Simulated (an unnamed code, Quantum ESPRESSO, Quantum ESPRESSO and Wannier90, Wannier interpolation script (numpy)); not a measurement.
# Berry curvature and Hall response of Mn3ZnN

How large a transverse current does the Berry curvature of Mn3ZnN drive, and how does it follow the filling?

Program: Quantum ESPRESSO and Wannier90. Level of theory: PBE, plane waves, spinors with spin–orbit coupling; Wannier interpolation. Results are calculated unless marked as measured.

## (1) The starting structure

The structure is cubic, space group Pm-3m (No. 221). Conventional cell: a = 3.902 Å, b = 3.902 Å, c = 3.902 Å, α = 90.00°, β = 90.00°, γ = 90.00°. Nearest to Mn lie 2 N at 1.95 Å. Zn has 12 Mn at 2.76 Å nearest. Nearest to N lie 6 Mn at 1.95 Å. Farther neighbours and most contacts between anions are not listed.

The cell is taken from the Crystallography Open Database. 

## (2) The state with spin–orbit coupling

Anomalous and spin Hall currents need spin–orbit coupling here, so the states are spinors from the start. The run fixes the density and the energy scale for the windows of the Wannier step. With the coupling on, the direction of the moments lowers the symmetry and decides which components may be finite.

Starting order: Gamma4g triangular.

The input, scf.in:

```
&control
  calculation = 'scf', prefix = 'w', outdir = './tmp', pseudo_dir = './pseudo'
/
&system
  ibrav = 0, nat = 5, ntyp = 5
  ecutwfc = 82
  occupations = 'smearing', smearing = 'fd', degauss = 0.003675
  nbnd = 115
  noncolin = .true., lspinorb = .true.
  starting_magnetization(1) = 0.300, angle1(1) = 65.9052, angle2(1) = 153.4350
  starting_magnetization(2) = 0.300, angle1(2) = 65.9052, angle2(2) = -63.4350
  starting_magnetization(3) = 0.300, angle1(3) = 144.7357, angle2(3) = 45.0000
/
&electrons
  conv_thr = 1e-09, mixing_beta = 0.4, mixing_mode = 'plain', electron_maxstep = 100
/
CELL_PARAMETERS angstrom
 3.90200000 0.00000000 0.00000000
 0.00000000 3.90200000 0.00000000
 0.00000000 0.00000000 3.90200000
ATOMIC_SPECIES
 Mn1 1.0 Mn.upf
 Mn2 1.0 Mn.upf
 Mn3 1.0 Mn.upf
 Zn 1.0 Zn.upf
 N 1.0 N.upf
ATOMIC_POSITIONS crystal
 Mn1 0.00000000 0.50000000 0.50000000
 Mn2 0.50000000 0.00000000 0.50000000
 Mn3 0.50000000 0.50000000 0.00000000
 Zn 0.00000000 0.00000000 0.00000000
 N 0.50000000 0.50000000 0.50000000
K_POINTS automatic
 6 6 6 0 0 0
```

Run with:

```bash
OMP_NUM_THREADS=1 mpirun -n 8 pw.x -nk 8 -in scf.in > scf.out
```

Output:

```text
[excerpt: banner, timings and solver notes left out]
Program PWSCF v.7.5 starts
     bravais-lattice index     =            0
     lattice parameter (alat)  =       7.3737  a.u.
     unit-cell volume          =     400.9206 (a.u.)^3
     number of atoms/cell      =            5
     number of atomic types    =            5
     number of electrons       =        70.00
     number of Kohn-Sham states=          115
     kinetic-energy cutoff     =      82.0000  Ry
     charge density cutoff     =     328.0000  Ry
     scf convergence threshold =      1.0E-09
     mixing beta               =       0.4000
     number of iterations used =            8  plain     mixing
     Exchange-correlation= PBE
                           (   1   4   3   4   0   0   0)
     Noncollinear calculation with spin-orbit
     celldm(1)=   7.373711  celldm(2)=   0.000000  celldm(3)=   0.000000
     celldm(4)=   0.000000  celldm(5)=   0.000000  celldm(6)=   0.000000
     crystal axes: (cart. coord. in units of alat)
               a(1) = (   1.000000   0.000000   0.000000 )
               a(2) = (   0.000000   1.000000   0.000000 )
               a(3) = (   0.000000   0.000000   1.000000 )
     reciprocal axes: (cart. coord. in units 2 pi/alat)
               b(1) = (  1.000000  0.000000  0.000000 )
[... cut ...]
     estimated scf accuracy    <       0.00000060 Ry
     total magnetization       =     0.00     0.00     0.00 Bohr mag/cell
     absolute magnetization    =     9.11 Bohr mag/cell
     iteration # 64     ecut=    82.00 Ry     beta= 0.40
     total energy              =   -1092.29354805 Ry
     estimated scf accuracy    <       0.00000024 Ry
     total magnetization       =     0.00     0.00     0.00 Bohr mag/cell
     absolute magnetization    =     9.11 Bohr mag/cell
     iteration # 65     ecut=    82.00 Ry     beta= 0.40
     total energy              =   -1092.29354082 Ry
     estimated scf accuracy    <       0.00000033 Ry
     total magnetization       =     0.01     0.00     0.01 Bohr mag/cell
     absolute magnetization    =     9.11 Bohr mag/cell
     iteration # 66     ecut=    82.00 Ry     beta= 0.40
     total energy              =   -1092.29353715 Ry
     estimated scf accuracy    <       0.00000057 Ry
     total magnetization       =     0.00     0.01     0.01 Bohr mag/cell
     absolute magnetization    =     9.11 Bohr mag/cell
     iteration # 67     ecut=    82.00 Ry     beta= 0.40
     total energy              =   -1092.29353265 Ry
     estimated scf accuracy    <       0.00000057 Ry
     total magnetization       =     0.01     0.01     0.01 Bohr mag/cell
     absolute magnetization    =     9.11 Bohr mag/cell
     iteration # 68     ecut=    82.00 Ry     beta= 0.40
     iteration # 68     ecut=    82.00 Ry     beta= 0.40
```

It took 1.6 h on 8 MPI ranks of Arm Neoverse N1, shared host.

The run was cut off at its time limit.

## (3) Summary of results

* Hall conductivities: none obtained

What this shows: The self-consistent run was stopped at its time limit, so no Wannier model was built.

[Logs and program files are shortened in this print: banners, set-up blocks, solver, clock and traceback lines can be left out without a mark of their own.]

[Logs are printed without paths, hosts, clocks, repeated set-up lines and the standing remarks that a program may print on its own settings, such as how far it seeks lower states.]

[Hosts, paths, dates, database ids (printed as entryN), source tags and the programs' standing remarks are cut or masked in the printed files.]

[Where a cell is said to come from a database of computed structures, the database is the Materials Project.]

[Lattice constants of own cells that a recipe calls measured were typed without a cited source.]
